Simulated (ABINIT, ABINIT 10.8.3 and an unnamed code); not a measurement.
## Do two plane-wave codes agree on AgCl (Chlorargyrite)?

Wanted: a cross-check of GW on AgCl (Chlorargyrite) between programs and kinds of potentials.

Method: PBE and many-body steps on it, plane waves, in ABINIT 10.8.3 and the unnamed code.

Most raw output is cut from this account.

The database entry behind the starting cell differs from later determinations by our own check (an axis about 1.4 % short against later determinations), so it need not match the best structure at ambient conditions.

In doubt: one-shot GW on d or f shells is unsure (steps 7, 8, 9), so the values of those runs are not to be relied on.

**1. Set-up**

Symmetry: Fm-3m, No. 225, cubic system. The conventional cell has a = 5.470 Å, b = 5.470 Å, c = 5.470 Å, α = 90.00°, β = 90.00°, γ = 90.00°. Nearest to Ag lie 6 Cl at 2.74 Å. Nearest to Cl lie 6 Ag at 2.74 Å. Farther neighbours and most contacts between anions are not listed.

The cell and positions come from the Crystallography Open Database and are kept as given unless a step says otherwise.

**2. Empty states on the mesh, 4×4×4 mesh, 209 bands**

This step: ABINIT 10.8.3; DFT, PBE, plane waves, norm-conserving pseudopotentials.

The sums over transitions need many empty states on a uniform mesh; this step solves for them.

File run.abi:

```
acell 3*1.0 Angstrom
rprim 
  -0.000000000000 2.735000000000 2.735000000000
  2.735000000000 0.000000000000 2.735000000000
  2.735000000000 2.735000000000 -0.000000000000
ntypat 2
znucl 47 17
natom 2
typat 1 2
xred 
  0.000000000000 0.000000000000 0.000000000000
  0.500000000000 0.500000000000 0.500000000000
pp_dirpath "pseudos"
pseudos "Ag.upf, Cl.upf"
ecut 37
ngkpt 4 4 4
nshiftk 1
shiftk 0 0 0
kptopt 1
chksymbreak 0
irdden 1
istwfk *1
nband 209
prtvol 0
optdriver 6
gwr_task "HDIAGO"
paral_kgb 0
occopt 1
indata_prefix "in"
outdata_prefix "out"
tmpdata_prefix "tmp"
```

The run is started by

```bash
$ OMP_NUM_THREADS=1 mpirun -n 4 abinit run.abi > log
```

On 4 MPI ranks of Intel Xeon Platinum 8488C (Sapphire Rapids), shared host.

This step gave:

```
gap                                                           : 0.9065 eV
k of the valence top                                          : 0.5, 0, 0
k of the conduction bottom                                    : 0, 0, 0
least direct gap                                              : 3.396 eV
k points computed                                             : 8
lowest point of the top converged band, above the valence top : 147.8540 eV
```

On this mesh the gap is 0.907 eV.

The density comes from a self-consistent run that is not shown.

**3. Screening, 4×4×4 mesh, 89 bands, screening to 141.5 eV**

The RPA dielectric matrix is built and inverted for each q.

This step: RPA screening on PBE, plane waves, norm-conserving pseudopotentials.

Changes to run.abi since step 2:

```diff
@@ -20,10 +20,11 @@
 chksymbreak 0
-irdden 1
 istwfk *1
-nband 209
-prtvol 0
-optdriver 6
-gwr_task "HDIAGO"
-paral_kgb 0
 occopt 1
+irdwfk 1
+optdriver 3
+nband 89
+ecuteps 5.2
+inclvkb 2
+awtr 1
+symchi 1
 indata_prefix "in"
```

This step gave:

```
ε∞ with local fields, on this mesh, along the program's q direction : 5.454
the same without local fields                                       : 5.912
plasma frequency                                                    : 29.60 eV
plane waves in the screening matrix                                 : 169
```

Local fields lower ε∞ by 8 %. On a Γ-centred mesh this coarse the value itself is usually too large, while a short band sum pulls it down.

**4. ABINIT, norm-conserving, Godby-Needs plasmon pole**

The self-energy is evaluated for the states that the input lists, and the levels follow from it, in one-shot runs by the linearised quasiparticle equation.

This step: G0W0 on PBE, plane waves, norm-conserving pseudopotentials.

Changes to run.abi since step 3:

```diff
@@ -23,8 +23,17 @@
 irdwfk 1
-optdriver 3
+optdriver 4
 nband 89
+gwcalctyp 0
+ecutsigx 37
+symsigma 1
+nkptgw 2
+kptgw 
+  0.5000000000 0.0000000000 0.0000000000
+  0.0000000000 0.0000000000 0.0000000000
+bdgw 
+  12 15
+  11 17
 ecuteps 5.2
-inclvkb 2
-awtr 1
-symchi 1
+irdscr 1
+ppmodel 1
 indata_prefix "in"
```

Numbers from this step:

| Property | Result |
| --- | --- |
| G0W0 gap on the points computed | 2.058 eV |
| starting gap on the mesh | 0.9065 eV |
| k of the valence top | 0.5, 0, 0 |
| k of the conduction bottom | 0, 0, 0 |
| Z at the valence top | 0.801 |
| Z at the conduction bottom | 0.831 |
| least direct G0W0 gap on the computed points | 4.795 eV |

The gap on the mesh goes from 0.91 eV to 2.06 eV, a correction of +1.15 eV.

**5. Screening, 4×4×4 mesh, 89 bands, screening to 141.5 eV**

This step: RPA screening on PBE, plane waves, norm-conserving pseudopotentials.

Changes to run.abi since step 4:

```diff
@@ -23,17 +23,14 @@
 irdwfk 1
-optdriver 4
+optdriver 3
 nband 89
-gwcalctyp 0
-ecutsigx 37
-symsigma 1
-nkptgw 2
-kptgw 
-  0.5000000000 0.0000000000 0.0000000000
-  0.0000000000 0.0000000000 0.0000000000
-bdgw 
-  12 15
-  11 17
 ecuteps 5.2
-irdscr 1
-ppmodel 1
+inclvkb 2
+awtr 1
+symchi 1
+gwcalctyp 2
+nfreqre 16
+freqremax 40 eV
+nfreqim 8
+spmeth 1
+nomegasf 120
 indata_prefix "in"
```

Numbers from this step:

* ε∞ with local fields, on this mesh, along the program's q direction: 5.566
* the same without local fields: 6.029
* plasma frequency: 29.60 eV
* plane waves in the screening matrix: 169

**6. ABINIT, norm-conserving, contour deformation**

This step: G0W0 on PBE, plane waves, norm-conserving pseudopotentials.

Changes to run.abi since step 5:

```diff
@@ -23,14 +23,16 @@
 irdwfk 1
-optdriver 3
+optdriver 4
 nband 89
+gwcalctyp 2
+ecutsigx 37
+symsigma 1
+nkptgw 2
+kptgw 
+  0.5000000000 0.0000000000 0.0000000000
+  0.0000000000 0.0000000000 0.0000000000
+bdgw 
+  12 15
+  11 17
 ecuteps 5.2
-inclvkb 2
-awtr 1
-symchi 1
-gwcalctyp 2
-nfreqre 16
-freqremax 40 eV
-nfreqim 8
-spmeth 1
-nomegasf 120
+irdscr 1
 indata_prefix "in"
```

This step gave:

| Quantity | Value |
| --- | --- |
| G0W0 gap on the points computed | 2.048 eV |
| starting gap on the mesh | 0.9065 eV |
| k of the valence top | 0.5, 0, 0 |
| k of the conduction bottom | 0, 0, 0 |
| Z at the valence top | 0.756 |
| Z at the conduction bottom | 0.806 |
| least direct G0W0 gap on the computed points | 4.664 eV |

Against G0W0 in ABINIT (4×4×4 mesh, 89 bands, screening to 141.5 eV, Godby-Needs plasmon pole), the gap moves by −0.010 eV.

**7. The unnamed code, norm-conserving, Godby-Needs plasmon pole**

This step: unnamed code; G0W0 on PBE, plane waves, norm-conserving pseudopotentials.

Now the one-shot GW correction: screening in the RPA, then the self-energy of the levels asked for.

File input.yaml:

```yaml
crystal:
  lattice:
    - [0.0, 2.735, 2.735]
    - [2.735, 0.0, 2.735]
    - [2.735, 2.735, 0.0]
  atoms:
    - { symbol: Ag, position: [0.0, 0.0, 0.0] }
    - { symbol: Cl, position: [0.5, 0.5, 0.5] }
kpoints:
  mp_grid: { grid: [4, 4, 4] }
hamiltonian:
  xc: pbe
  pseudopotentials: { kind: nc, accuracy: standard }
scf:
  occupations: { method: fixed }
gw:
  n_empty_bands: 76
  ecut_chi: 141.5
  qp_bands: [v2, c2]
  qp_kpoints: [[0.5, 0.0, 0.0], [0.0, 0.0, 0.0]]
  screening: { model: godby_needs }
  pair_densities: pseudo
  plasmon_pole_fit_frequency: 29.6001
basis:
  ecutwfc: 1006.82
```

The run is started by

```bash
$ dft run input.yaml --threads 4 --pin off --max-ram 7372MiB --backend cpu --events-out ev --progress --plain --runs-dir out
```

It took 2.6 s on 4 threads; peak memory 0.44 GiB.

This step gave:

- G0W0 gap on the points computed: 2.071 eV
- starting gap on the mesh: 0.9029 eV
- Z at the valence top: 0.7960
- Z at the conduction bottom: 0.8297
- k of the valence top: 0, 0, -0.5
- k of the conduction bottom: 0, 0, 0
- gap by the linearised equation: 2.075 eV

Against G0W0 in ABINIT (4×4×4 mesh, 89 bands, screening to 141.5 eV, Godby-Needs plasmon pole), the gap moves by +0.013 eV.

**8. The unnamed code, PAW, contour deformation**

This step: G0W0 on PBE, plane waves, PAW.

input.yaml, the sections that differ from step 7:

```yaml
hamiltonian:
  xc: pbe
gw:
  n_empty_bands: 76
  ecut_chi: 141.5
  qp_bands: [v2, c2]
  qp_kpoints: [[0.5, 0.0, 0.0], [0.0, 0.0, 0.0]]
  screening: { model: contour_deformation }
# crystal, kpoints, scf: as in step 7
# basis: removed
```

Elapsed: 1.8 s, on 4 threads; peak memory 0.36 GiB.

Numbers from this step:

* G0W0 gap on the points computed: 1.977 eV
* starting gap on the mesh: 0.9012 eV
* Z at the valence top: 0.7626
* Z at the conduction bottom: 0.8094
* k of the valence top: 0, 0, -0.5
* k of the conduction bottom: 0, 0, 0
* gap by the linearised equation: 1.987 eV

Against G0W0 in ABINIT (4×4×4 mesh, 89 bands, screening to 141.5 eV, contour deformation), the gap moves by −0.071 eV.

**9. The unnamed code, norm-conserving, contour deformation**

This step: G0W0 on PBE, plane waves, norm-conserving pseudopotentials.

Changes to input.yaml since step 8:

```diff
@@ -12,2 +12,3 @@
   xc: pbe
+  pseudopotentials: { kind: nc, accuracy: standard }
 scf:
@@ -20 +21,4 @@
   screening: { model: contour_deformation }
+  pair_densities: pseudo
+basis:
+  ecutwfc: 1006.82
```

Elapsed: 2.9 s, on 4 threads; peak memory 0.44 GiB.

Numbers from this step:

```
G0W0 gap on the points computed : 2.076 eV
starting gap on the mesh        : 0.9029 eV
k of the valence top            : 0, 0, -0.5
k of the conduction bottom      : 0, 0, 0
gap by the linearised equation  : 2.089 eV
```

Against G0W0 in ABINIT (4×4×4 mesh, 89 bands, screening to 141.5 eV, contour deformation), the gap moves by +0.028 eV.

**10. Side by side**

Times are wall times on the hardware named with each run, good to a factor of about two.

```
                                              run   mesh  bands  screening cutoff (eV)  DFT gap (eV)  gap on the mesh (eV)  direct (eV)  ε∞ used   time
ABINIT, norm-conserving, Godby-Needs plasmon pole  4×4×4     89                  141.5         0.907                 2.058        4.795     5.45      -
     ABINIT, norm-conserving, contour deformation  4×4×4     89                  141.5         0.907                 2.048        4.664     5.57      -
unnamed code, norm-conserving, Godby-Needs plasmon pole  4×4×4     89                  141.5         0.903                 2.071            -     5.43  2.6 s
                unnamed, PAW, contour deformation  4×4×4     89                  141.5         0.901                 1.977            -     5.45  1.8 s
    unnamed, norm-conserving, contour deformation  4×4×4     89                  141.5         0.903                 2.076            -     5.43  2.9 s
```

**11. What came out**

| Property | Result |
| --- | --- |
| ABINIT, norm-conserving, Godby-Needs plasmon pole | 2.058 eV |
| ABINIT, norm-conserving, contour deformation | 2.048 eV |
| unnamed code, norm-conserving, Godby-Needs plasmon pole | 2.071 eV |
| unnamed code, PAW, contour deformation | 1.977 eV |
| unnamed code, norm-conserving, contour deformation | 2.076 eV |
| known limits | not at the basis limit; d shell near the gap, gap tends to lie low; no spin-orbit coupling; coarse k mesh |

What this shows: unnamed code, norm-conserving, Godby-Needs plasmon pole lies +0.013 eV from ABINIT, norm-conserving, Godby-Needs plasmon pole; the starts differ by −0.004 eV and the shifts by +0.017 eV. The unnamed code solves the quasiparticle equation for its root while ABINIT linearises it; linearised, the unnamed code gives 2.075 eV, +0.017 eV from ABINIT. The unnamed code, PAW, contour deformation lies −0.071 eV from ABINIT, norm-conserving, contour deformation; the starts differ by −0.005 eV and the shifts by −0.065 eV. The unnamed code solves the quasiparticle equation for its root while ABINIT linearises it; linearised, the unnamed code gives 1.987 eV, −0.061 eV from ABINIT. The unnamed code, norm-conserving, contour deformation lies +0.028 eV from ABINIT, norm-conserving, contour deformation; the starts differ by −0.004 eV and the shifts by +0.032 eV. The unnamed code solves the quasiparticle equation for its root while ABINIT linearises it; linearised, the unnamed code gives 2.089 eV, +0.041 eV from ABINIT. Rows with PAW differ in potentials and in the treatment of core-valence exchange; only pairs with norm-conserving files and the same frequency model test the programs themselves. The unnamed code builds its density on the GW mesh itself and its time holds the whole chain; ABINIT read a density from a denser mesh. Bands and cutoff are finite, so the gap is not at the basis limit. The miss can reach some tenths of an eV and take either sign; the mesh is an error of its own. In the G0W0 runs levels were corrected at 2 k points alone, so a gap called «on the mesh» is the least over those, and an edge elsewhere would be missed. The 4×4×4 mesh is coarse for this cell (its supercell is 15 Å along the shortest edge). The RPA ε∞ on it, from the PBE start, is 5.43; such meshes misread the long-range screening, most where the gap is narrow. A d shell, filled or nearly so, lies near the gap. One-shot GW converges very slowly in bands there, not always from below, and on a semilocal start the gap tends to come out low; starts rich in exact exchange can overshoot instead. The many-body steps are scalar-relativistic: spin-orbit coupling is not in them.

[Paths, hosts, dates, memory and timing lines, banners, echoed tables and standing remarks are left out of the program output.]

[Logs are printed without paths, hosts, clocks, repeated set-up lines and the standing remarks that a program may print on its own settings, such as how far it seeks lower states.]

[Runs of the session that timed out or met a known fault of the program may be left out.]

[Hosts, paths, dates, database ids (printed as entryN), source tags and the programs' standing remarks are cut or masked in the printed files.]

[G0W0 gaps are taken among the corrected bands and points alone; a level outside them can change the order at an edge.]

[Where the unnamed code stands beside ABINIT at settings called matched, ABINIT's density can come from a denser mesh and the files from another edition; pairs whose starting gaps differed by over 0.03 eV were left out, so agreement reads better than it is.]
